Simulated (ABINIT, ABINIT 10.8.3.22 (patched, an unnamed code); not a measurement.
**KBr (Pm-3m): one start, several treatments of the self-energy**

How much does the gap of KBr (Pm-3m) depend on the approximation to the self-energy?

Calculated with ABINIT 10.8.3.22 (patched build); LDA and many-body steps on it, plane waves.

**1. The structure**

Symmetry: Pm-3m, No. 221, cubic system. Conventional cell: a = 4.043 Å, b = 4.043 Å, c = 4.043 Å, α = 90.00°, β = 90.00°, γ = 90.00°. Nearest to K lie 8 Br at 3.50 Å. Nearest to Br lie 8 K at 3.50 Å. Farther neighbours and most contacts between anions are not listed.

The cell and positions are those that the Materials Project relaxed with its own functionals (PBE, PBE+U or r2SCAN), kept fixed. This is not the form that KBr usually takes at ambient conditions.

**2. Empty states on the mesh, 2×2×2 mesh, 125 bands**

This step: ABINIT 10.8.3.22 (patched build); DFT, LDA, plane waves, norm-conserving pseudopotentials.

The sums over transitions need many empty states on a uniform mesh; this step solves for them.

run.abi

```
acell 3*1.0 Angstrom
rprim 
  4.043499000000 0.000000000000 0.000000000000
  0.000000000000 4.043499000000 0.000000000000
  0.000000000000 0.000000000000 4.043499000000
ntypat 2
znucl 19 35
natom 2
typat 1 2
xred 
  0.000000000000 0.000000000000 0.000000000000
  0.500000000000 0.500000000000 0.500000000000
pp_dirpath "pseudos"
pseudos "K.upf, Br.upf"
ecut 32
ngkpt 2 2 2
nshiftk 1
shiftk 0 0 0
kptopt 1
chksymbreak 0
iscf -2
irdden 1
istwfk *1
nband 125
nbdbuf 10
tolwfr 1e-09
nstep 60
prtvol 0
indata_prefix "in"
outdata_prefix "out"
tmpdata_prefix "tmp"
```

Run with:

```bash
> abinit run.abi > log
```

Numbers of over 12 decimals in the logs are rounded to 6 here.

Output:

```text
.Version 10.8.3.22 of ABINIT. v10.8.2 released Aug 2026.

 Symmetries : space group Pm -3 m (#221); Bravais cP (primitive cubic)
[... echo of the input left out ...]
== DATASET  1 ==================================================================
-   mpi_nproc: 1, omp_nthreads: -1 (-1 if OMP is not activated)

--- !DatasetInfo
iteration_state: {dtset: 1, }
dimensions: {natom: 2, nkpt: 4, mband: 125, nsppol: 1, nspinor: 1, nspden: 1, mpw: 3900, }
cutoff_energies: {ecut:  32.0, pawecutdg:  -1.0, }
[...]
2.67370    2.75949    2.75949    2.75949    2.76284    2.78041    2.78041    2.85731
   2.85731    2.85731    2.85976    2.85976    2.85976    2.87695    2.87695    2.94106
   2.94145    2.94227    2.94938    2.94950    2.95144
 prteigrs : prtvol=0 or 1, do not print more k-points.

== END DATASET(S) ==============================================================
================================================================================

 -outvars: echo values of variables after computation  --------
            nband         125
             nkpt           4
          spgroup         221
 [... the other variables as echoed above ...]

 Calculation completed.
```

The job ended after 62 s (1 MPI rank of Arm Neoverse V1, shared host; peak memory 0.1 GiB).

This step gave:

* gap: 3.473 eV
* k of the valence top: 0.5, 0.5, 0
* k of the conduction bottom: 0, 0, 0
* least direct gap: 3.741 eV
* k points computed: 4
* lowest point of the top converged band, above the valence top: 72.6604 eV

On this mesh the gap is 3.473 eV.

The density comes from a self-consistent run that is not shown.

**3. Screening, 2×2×2 mesh, 51 bands, screening to 114.3 eV**

The RPA dielectric matrix is built and inverted for each q.

This step: RPA screening on LDA, plane waves, norm-conserving pseudopotentials.

run.abi: that of step 2 with these lines changed.

```diff
@@ -20,10 +20,11 @@
 chksymbreak 0
-iscf -2
-irdden 1
 istwfk *1
-nband 125
-nbdbuf 10
-tolwfr 1e-09
-nstep 60
-prtvol 0
+occopt 1
+irdwfk 1
+optdriver 3
+nband 51
+ecuteps 4.2
+inclvkb 2
+awtr 1
+symchi 1
 indata_prefix "in"
```

Run with:

```bash
> abinit run.abi > log
```

Output:

```text
.Version 10.8.3.22 of ABINIT. v10.8.2 released Aug 2026.

 Symmetries : space group Pm -3 m (#221); Bravais cP (primitive cubic)
[... echo of the input left out ...]
== DATASET  1 ==================================================================
-   mpi_nproc: 1, omp_nthreads: -1 (-1 if OMP is not activated)

--- !DatasetInfo
iteration_state: {dtset: 1, }
dimensions: {natom: 2, nkpt: 4, mband: 51, nsppol: 1, nspinor: 1, nspden: 1, mpw: 3900, }
cutoff_energies: {ecut:  32.0, pawecutdg:  -1.0, }
electrons: {nelect:   1.60000000E+01, charge:   0.00000000E+00, occopt:   1.00000000E+00, tsmear:   1.00000000E-02, }

 SCREENING: Calculation of the susceptibility and dielectric matrices

 Based on a program developped by R.W. Godby, V. Olevano, G. Onida, and L. Reining.
 Incorporated in ABINIT by V. Olevano, G.-M. Rignanese, and M. Torrent.
.Using double precision arithmetic ; gwpc =  8

[... cell and pseudopotentials left out ...]
--------------------------------------------------------------------------------

 ==== K-mesh for the wavefunctions ====
 Number of points in the irreducible wedge :     4
[... list of points left out ...]
 Together with 48 symmetry operations and time-reversal symmetry
 yields     8 points in the full Brillouin Zone.

 ==== Q-mesh for the screening function ====
 Number of points in the irreducible wedge :     4
[... list of points left out ...]
 Together with 48 symmetry operations and time-reversal symmetry
 yields     8 points in the full Brillouin Zone.

 setmesh: FFT mesh size selected  =    27x   27x   27
          total number of points  =        19683

 vcoul_init : cutoff-mode = AUXILIARY_FUNCTION
 q-points for optical limit:   1
     1)      0.000010    0.000020    0.000030

- screening: taking advantage of time-reversal symmetry
- Maximum band index for partially occupied states nbvw = 8
- Remaining bands to be divided among processors   nbcw = 43
- Number of bands treated by each node ~43

 Number of electrons calculated from density =   16.0000; Expected =   16.0000
 average of density, n =  0.035863
 r_s =    1.8811
 omega_plasma =   18.2676 [eV]

 calculating chi0 at frequencies [eV] :
  1    0.000000E+00    0.000000E+00
  2    0.000000E+00    1.826759E+01

--------------------------------------------------------------------------------
  q-point number  1        q = ( 0.000000, 0.000000, 0.000000) [r.l.u.]
--------------------------------------------------------------------------------
[... chi0 elements left out ...]
 For q-point:  0.000010 0.000020 0.000030
  dielectric constant =   3.6039
  dielectric constant without local fields =   4.2526

  Average fulfillment of the sum rule on Im[epsilon] for q-point    1 :     59.91  [%]
[... wings left out ...]
  q-point number  2        q = ( 0.500000, 0.000000, 0.000000) [r.l.u.]
--------------------------------------------------------------------------------
[... chi0 elements left out ...]
  Average fulfillment of the sum rule on Im[epsilon] for q-point    2 :     70.42  [%]

 [... 2 further q-points ...]
```

The job ended after 5.8 s (1 MPI rank; peak memory 0.14 GiB).

Numbers from this step:

| Property | Result |
| --- | --- |
| ε∞ with local fields, on this mesh, along the program's q direction | 3.604 |
| the same without local fields | 4.253 |
| plasma frequency | 18.27 eV |
| plane waves in the screening matrix | 179 |

Local fields lower ε∞ by 15 %. On a Γ-centred mesh this coarse the value itself is usually too large, while a short band sum pulls it down.

**4. G0W0, Godby-Needs plasmon pole**

The self-energy is evaluated for the states that the input lists, and the levels follow from it, in one-shot runs by the linearised quasiparticle equation.

This step: G0W0 on LDA, plane waves, norm-conserving pseudopotentials.

run.abi: that of step 3 with these lines changed.

```diff
@@ -23,8 +23,17 @@
 irdwfk 1
-optdriver 3
+optdriver 4
 nband 51
+gwcalctyp 0
+ecutsigx 32
+symsigma 1
+nkptgw 2
+kptgw 
+  0.5000000000 0.5000000000 0.0000000000
+  0.0000000000 0.0000000000 0.0000000000
+bdgw 
+  6 10
+  6 11
 ecuteps 4.2
-inclvkb 2
-awtr 1
-symchi 1
+irdscr 1
+ppmodel 1
 indata_prefix "in"
```

Run with:

```bash
> abinit run.abi > log
```

Output:

```text
.Version 10.8.3.22 of ABINIT. v10.8.2 released Aug 2026.

 Symmetries : space group Pm -3 m (#221); Bravais cP (primitive cubic)
[... echo of the input left out ...]
== DATASET  1 ==================================================================
-   mpi_nproc: 1, omp_nthreads: -1 (-1 if OMP is not activated)

--- !DatasetInfo
iteration_state: {dtset: 1, }
dimensions: {natom: 2, nkpt: 4, mband: 51, nsppol: 1, nspinor: 1, nspden: 1, mpw: 3900, }
cutoff_energies: {ecut:  32.0, pawecutdg:  -1.0, }
electrons: {nelect:   1.60000000E+01, charge:   0.00000000E+00, occopt:   1.00000000E+00, tsmear:   1.00000000E-02, }

 SIGMA: Calculation of the GW corrections

 Based on a program developped by R.W. Godby, V. Olevano, G. Onida, and L. Reining.
 Incorporated in ABINIT by V. Olevano, G.-M. Rignanese, and M. Torrent.
.Using double precision arithmetic ; gwpc =  8

[... cell and pseudopotentials left out ...]
--------------------------------------------------------------------------------

 ==== K-mesh for the wavefunctions ====
 Number of points in the irreducible wedge :     4
[... list of points left out ...]
 Together with 48 symmetry operations and time-reversal symmetry
 yields     8 points in the full Brillouin Zone.

 ==== Q-mesh for screening function ====
 Number of points in the irreducible wedge :     4
[... list of points left out ...]
 Together with 48 symmetry operations and time-reversal symmetry
 yields     8 points in the full Brillouin Zone.

 vcoul_init : cutoff-mode = AUXILIARY_FUNCTION
 q-points for optical limit:   1
     1)      0.000010    0.000020    0.000030
 setmesh: FFT mesh size selected  =    40x   40x   40
          total number of points  =        64000

 Number of electrons calculated from density =   16.0000; Expected =   16.0000
 average of density, n =  0.035863
 r_s =    1.8811
 omega_plasma =   18.2676 [eV]

 === KS Band Gaps ===
  >>>> For spin  1
   Minimum direct gap =   3.7415 [eV], located at k-point      :   0.0000  0.0000  0.0000
   Fundamental gap    =   3.4734 [eV], Top of valence bands at :   0.5000  0.5000  0.0000
                                       Bottom of conduction at :   0.0000  0.0000  0.0000
 SIGMA fundamental parameters:
 PLASMON POLE MODEL  1
 number of plane-waves for SigmaX                 3887
 number of plane-waves for SigmaC and W            179
 number of plane-waves for wavefunctions          3887
 number of bands                                    51
 number of independent spin polarizations            1
 number of spinorial components                      1
 number of k-points in IBZ                           4
 number of q-points in IBZ                           4
 number of symmetry operations                      48
 number of k-points in BZ                            8
 number of q-points in BZ                            8
 number of frequencies for dSigma/dE                 9
 frequency step for dSigma/dE [eV]                0.25
 number of omega for Sigma on real axis              0
 max omega for Sigma on real axis  [eV]           0.00
 zcut for avoiding poles [eV]                     0.10

 EPSILON^-1 parameters (SCR file):
 dimension of the eps^-1 matrix on file            179
 dimension of the eps^-1 matrix used               179
 number of plane-waves for wavefunctions          3887
 number of bands                                    51
 number of q-points in IBZ                           4
 number of frequencies                               2
 number of real frequencies                          1
 number of imag frequencies                          1

 matrix elements of self-energy operator (all in [eV])

 Perturbative Calculation

--- !SelfEnergy_ee
iteration_state: {dtset: 1, }
kpoint     : [   0.500,    0.500,    0.000, ]
spin       : 1
KS_gap     :    4.912
QP_gap     :    7.342
Delta_QP_KS:    2.430
data: !SigmaeeData |
     Band     E0 <VxcDFT>   SigX SigC(E0)      Z dSigC/dE  Sig(E)    E-E0       E
        6  -0.485 -11.786 -15.596   2.367   0.804  -0.243 -12.947  -1.161  -1.646
        7  -0.485 -11.786 -15.596   2.367   0.804  -0.243 -12.947  -1.161  -1.646
        8   0.934 -12.877 -16.623   2.462   0.807  -0.238 -13.913  -1.036  -0.102
        9   5.846  -7.855  -3.158  -3.053   0.847  -0.180  -6.462   1.393   7.239
       10   7.173  -9.021  -3.831  -3.062   0.844  -0.184  -7.224   1.797   8.971

--- !SelfEnergy_ee
iteration_state: {dtset: 1, }
kpoint     : [   0.000,    0.000,    0.000, ]
spin       : 1
KS_gap     :    3.741
QP_gap     :    6.083
Delta_QP_KS:    2.341
data: !SigmaeeData |
     Band     E0 <VxcDFT>   SigX SigC(E0)      Z dSigC/dE  Sig(E)    E-E0       E
        6   0.666 -12.659 -16.413   2.434   0.808  -0.238 -13.725  -1.066  -0.400
        7   0.666 -12.659 -16.413   2.434   0.808  -0.238 -13.725  -1.066  -0.400
        8   0.666 -12.659 -16.413   2.434   0.808  -0.238 -13.725  -1.066  -0.400
        9   4.407  -7.880  -3.262  -3.112   0.846  -0.182  -6.605   1.275   5.682
       10   6.528  -8.328  -3.363  -3.029   0.847  -0.181  -6.689   1.639   8.167
       11   6.528  -8.328  -3.363  -3.029   0.847  -0.181  -6.689   1.639   8.167

== END DATASET(S) ==============================================================
================================================================================

 -outvars: echo values of variables after computation  --------
           etotal      0.0000000000E+00
            nband          51
             nkpt           4
          spgroup         221
 [... the other variables as echoed above ...]

 Calculation completed.
```

Elapsed: 7 s, on 1 MPI rank; peak memory 0.16 GiB.

Numbers from this step:

- G0W0 gap on the points computed: 5.784 eV
- starting gap on the mesh: 3.473 eV
- k of the valence top: 0.5, 0.5, 0
- k of the conduction bottom: 0, 0, 0
- Z at the valence top: 0.807
- Z at the conduction bottom: 0.846
- least direct G0W0 gap on the computed points: 6.082 eV

The gap on the mesh goes from 3.47 eV to 5.78 eV, a correction of +2.31 eV.

**5. G0W0, Hybertsen-Louie plasmon pole**

run.abi: that of step 4 with these lines changed.

```diff
@@ -37,3 +37,3 @@
 irdscr 1
-ppmodel 1
+ppmodel 2
 indata_prefix "in"
```

Run with:

```bash
> abinit run.abi > log
```

Output:

```text
.Version 10.8.3.22 of ABINIT. v10.8.2 released Aug 2026.

 Symmetries : space group Pm -3 m (#221); Bravais cP (primitive cubic)
[... echo of the input left out ...]
== DATASET  1 ==================================================================
-   mpi_nproc: 1, omp_nthreads: -1 (-1 if OMP is not activated)

--- !DatasetInfo
iteration_state: {dtset: 1, }
dimensions: {natom: 2, nkpt: 4, mband: 51, nsppol: 1, nspinor: 1, nspden: 1, mpw: 3900, }
cutoff_energies: {ecut:  32.0, pawecutdg:  -1.0, }
electrons: {nelect:   1.60000000E+01, charge:   0.00000000E+00, occopt:   1.00000000E+00, tsmear:   1.00000000E-02, }

 SIGMA: Calculation of the GW corrections

 Based on a program developped by R.W. Godby, V. Olevano, G. Onida, and L. Reining.
 Incorporated in ABINIT by V. Olevano, G.-M. Rignanese, and M. Torrent.
.Using double precision arithmetic ; gwpc =  8

[... cell and pseudopotentials left out ...]
--------------------------------------------------------------------------------

 ==== K-mesh for the wavefunctions ====
 Number of points in the irreducible wedge :     4
[... list of points left out ...]
 Together with 48 symmetry operations and time-reversal symmetry
 yields     8 points in the full Brillouin Zone.

 ==== Q-mesh for screening function ====
 Number of points in the irreducible wedge :     4
[... list of points left out ...]
 Together with 48 symmetry operations and time-reversal symmetry
 yields     8 points in the full Brillouin Zone.

 vcoul_init : cutoff-mode = AUXILIARY_FUNCTION
 q-points for optical limit:   1
     1)      0.000010    0.000020    0.000030
 setmesh: FFT mesh size selected  =    40x   40x   40
          total number of points  =        64000

 Number of electrons calculated from density =   16.0000; Expected =   16.0000
[...]
number of omega for Sigma on real axis              0
 max omega for Sigma on real axis  [eV]           0.00
 zcut for avoiding poles [eV]                     0.10

 EPSILON^-1 parameters (SCR file):
 dimension of the eps^-1 matrix on file            179
 dimension of the eps^-1 matrix used               179
 number of plane-waves for wavefunctions          3887
 number of bands                                    51
 number of q-points in IBZ                           4
 number of frequencies                               2
 number of real frequencies                          1
 number of imag frequencies                          1

 matrix elements of self-energy operator (all in [eV])

 Perturbative Calculation

--- !SelfEnergy_ee
iteration_state: {dtset: 1, }
kpoint     : [   0.500,    0.500,    0.000, ]
spin       : 1
KS_gap     :    4.912
QP_gap     :    7.413
Delta_QP_KS:    2.501
data: !SigmaeeData |
     Band     E0 <VxcDFT>   SigX SigC(E0)      Z dSigC/dE  Sig(E)    E-E0       E
        6  -0.485 -11.786 -15.596   2.121   0.856  -0.168 -13.232  -1.446  -1.932
        7  -0.485 -11.786 -15.596   2.121   0.856  -0.168 -13.232  -1.446  -1.932
        8   0.934 -12.877 -16.623   2.243   0.857  -0.167 -14.165  -1.288  -0.354
[...]
--- !SelfEnergy_ee
iteration_state: {dtset: 1, }
kpoint     : [   0.000,    0.000,    0.000, ]
spin       : 1
KS_gap     :    3.741
QP_gap     :    6.170
Delta_QP_KS:    2.429
data: !SigmaeeData |
     Band     E0 <VxcDFT>   SigX SigC(E0)      Z dSigC/dE  Sig(E)    E-E0       E
[...]
10   6.528  -8.328  -3.363  -3.257   0.873  -0.145  -6.837   1.491   8.019
       11   6.528  -8.328  -3.363  -3.257   0.873  -0.145  -6.837   1.491   8.019

== END DATASET(S) ==============================================================
================================================================================

 -outvars: echo values of variables after computation  --------
           etotal      0.0000000000E+00
            nband          51
             nkpt           4
          spgroup         221
 [... the other variables as echoed above ...]

 Calculation completed.
```

Elapsed: 6.8 s, on 1 MPI rank; peak memory 0.16 GiB.

This step gave:

* G0W0 gap on the points computed: 5.87 eV
* starting gap on the mesh: 3.473 eV
* k of the valence top: 0.5, 0.5, 0
* k of the conduction bottom: 0, 0, 0
* Z at the valence top: 0.857
* Z at the conduction bottom: 0.873
* least direct G0W0 gap on the computed points: 6.17 eV

Against G0W0 in ABINIT (2×2×2 mesh, 51 bands, screening to 114.3 eV, Godby-Needs plasmon pole), the gap moves by +0.086 eV.

**6. G0W0, Engel-Farid plasmon pole**

run.abi: that of step 5 with these lines changed.

```diff
@@ -37,3 +37,3 @@
 irdscr 1
-ppmodel 2
+ppmodel 4
 indata_prefix "in"
```

Run with:

```bash
> abinit run.abi > log
```

Output:

```text
.Version 10.8.3.22 of ABINIT. v10.8.2 released Aug 2026.

 Symmetries : space group Pm -3 m (#221); Bravais cP (primitive cubic)
[... echo of the input left out ...]
== DATASET  1 ==================================================================
-   mpi_nproc: 1, omp_nthreads: -1 (-1 if OMP is not activated)

--- !DatasetInfo
iteration_state: {dtset: 1, }
dimensions: {natom: 2, nkpt: 4, mband: 51, nsppol: 1, nspinor: 1, nspden: 1, mpw: 3900, }
cutoff_energies: {ecut:  32.0, pawecutdg:  -1.0, }
[...]
Band     E0 <VxcDFT>   SigX SigC(E0)      Z dSigC/dE  Sig(E)    E-E0       E
[...]
10   6.528  -8.328  -3.363  -3.071   0.847  -0.181  -6.724   1.604   8.131
       11   6.528  -8.328  -3.363  -3.071   0.847  -0.181  -6.724   1.604   8.131

== END DATASET(S) ==============================================================
================================================================================

 -outvars: echo values of variables after computation  --------
           etotal      0.0000000000E+00
            nband          51
             nkpt           4
          spgroup         221
 [... the other variables as echoed above ...]

 Calculation completed.
```

Elapsed: 4 s, on 1 MPI rank; peak memory 0.16 GiB.

This step gave:

```yaml
g0w0_gap_on_the_points_computed: 5.787 eV
starting_gap_on_the_mesh: 3.473 eV
k_of_the_valence_top: 0.5, 0.5, 0
k_of_the_conduction_bottom: 0, 0, 0
least_direct_g0w0_gap_on_the_computed_points: 6.089 eV
```

Against G0W0 in ABINIT (2×2×2 mesh, 51 bands, screening to 114.3 eV, Godby-Needs plasmon pole), the gap moves by +0.003 eV.

(Part 1 of 2 ends here.)

[Paths, hosts, dates, memory and timing lines, banners, echoed tables and standing remarks are left out of the program output.]

[Logs are printed without paths, hosts, clocks, repeated set-up lines and the standing remarks that a program may print on its own settings, such as how far it seeks lower states.]

[Runs of the session that timed out or met a known fault of the program may be left out.]

[Hosts, paths, dates, database ids (printed as entryN), source tags and the programs' standing remarks are cut or masked in the printed files.]

[G0W0 gaps are taken among the corrected bands and points alone; a level outside them can change the order at an edge.]

[Where the unnamed code stands beside ABINIT at settings called matched, ABINIT's density can come from a denser mesh and the files from another edition; pairs whose starting gaps differed by over 0.03 eV were left out, so agreement reads better than it is.]
